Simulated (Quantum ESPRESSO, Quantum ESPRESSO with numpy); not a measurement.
## BN: gap against imposed strain, fitted and tested on a withheld row

System: BN, 1 B and 1 N in the cell. From the study “BN under uniaxial strain along [110]”.

Method: DFT PBEsol, scalar-relativistic, plane waves, GBRV ultrasoft pseudopotentials (Quantum ESPRESSO 7.5). Settings shared by all rows: cutoff 45 Ry, 8×8×8 k-mesh. Under compression the gap changes by -97 meV for each per cent of compression (line through 5 points, worst residual 2 meV). Under tension the gap changes by -147 meV for each per cent of tension (line through 5 points, worst residual 1 meV). The strain splits the valence top: the next level lies 65 meV below it at -1 % and 44 meV below it at +1 %. Without spin–orbit coupling, spacings that are not well above its splitting, and the hole masses, are not those of the real crystal. Semilocal functionals usually give gaps that are too small, and light masses that are too light along with them.

Strain along [110] imposed, the two axes across it free; first free axis [1-10], second [001].

Computed values, one withheld:

```
imposed strain  gap (eV)
         -0.02         ?
        -0.015    4.1485
         -0.01    4.1982
        -0.005    4.2457
             0    4.2911
         0.005    4.2194
          0.01    4.1462
         0.015    4.0720
          0.02    3.9969
```

Q: Fit the rows given and predict the gap at imposed strain = -0.02.

**Law.** Strain of this kind splits degenerate edges, and another branch bounds the gap on each side of zero, so two straight lines meet in a kink at x = 0, where x is the imposed strain. In symbols, E_g = c0 + c1 min(x, 0) + c2 max(x, 0), with gap in eV.

**Fit.** Least squares on 8 rows gives c0 = 4.29277, c1 = 9.55727 and c2 = -14.7485.

```csv
imposed strain,computed,fit,computed − fit
-0.015,4.1485,4.14941,-0.00091
-0.01,4.1982,4.19720,0.00100
-0.005,4.2457,4.24498,0.00072
0,4.2911,4.29277,-0.00167
0.005,4.2194,4.21903,0.00037
0.01,4.1462,4.14529,0.00091
0.015,4.0720,4.07154,0.00046
0.02,3.9969,3.99780,-0.00090
```

The gap moves by -95.6 meV for each per cent of compression and by -147 meV for each per cent of tension.

**Prediction.** At imposed strain = -0.02 the law predicts 4.10162 eV. The computed value is 4.0964 eV, 0.00522 below the prediction (0.1 % of it). The row lies beyond the fitted rows, so this is an extrapolation. The miss is 5.5 times the rms residual of the fit, 0.00094.

So the prediction fails: the law follows the fitted rows but not this one.

Wall times in the study that this comes from, which may hold more runs than are used here (Quantum ESPRESSO's pw.x, PBEsol, BN, 2 atoms, cutoff 45 Ry), all on 3 MPI ranks of Intel Xeon at 2.80GHz (Skylake/Cascade Lake), shared host:

| run | k-mesh | dense mesh | runs | wall time |
| --- | --- | --- | --- | --- |
| SCF | 8×8×8 | – | 4 | 3.1 to 6.6 s each |
| cell relaxation | 8×8×8 | – | 1 | 9.4 s |
| relaxation of atoms | 8×8×8 | – | 19 | 5 to 9.3 s each |
| states at fixed density | 16×16×16 | 16×16×16 | 1 | 21 s |
| bands at fixed density | – | – | 36 | 2.7 to 11 s each |
| states at fixed density | 8×8×8 | 8×8×8 | 8 | 3.5 to 5.1 s each |

Each time is that of one step. Some steps read the files of earlier runs, which need not all be listed here.

[Launcher and loader lines and one remark on files are left out of these logs.]

[Logs are printed without paths, hosts, clocks, repeated set-up lines and the standing remarks that a program may print on its own settings, such as how far it seeks lower states.]

[Hosts, paths, dates, database ids (printed as entryN), source tags and the programs' standing remarks are cut or masked in the printed files.]
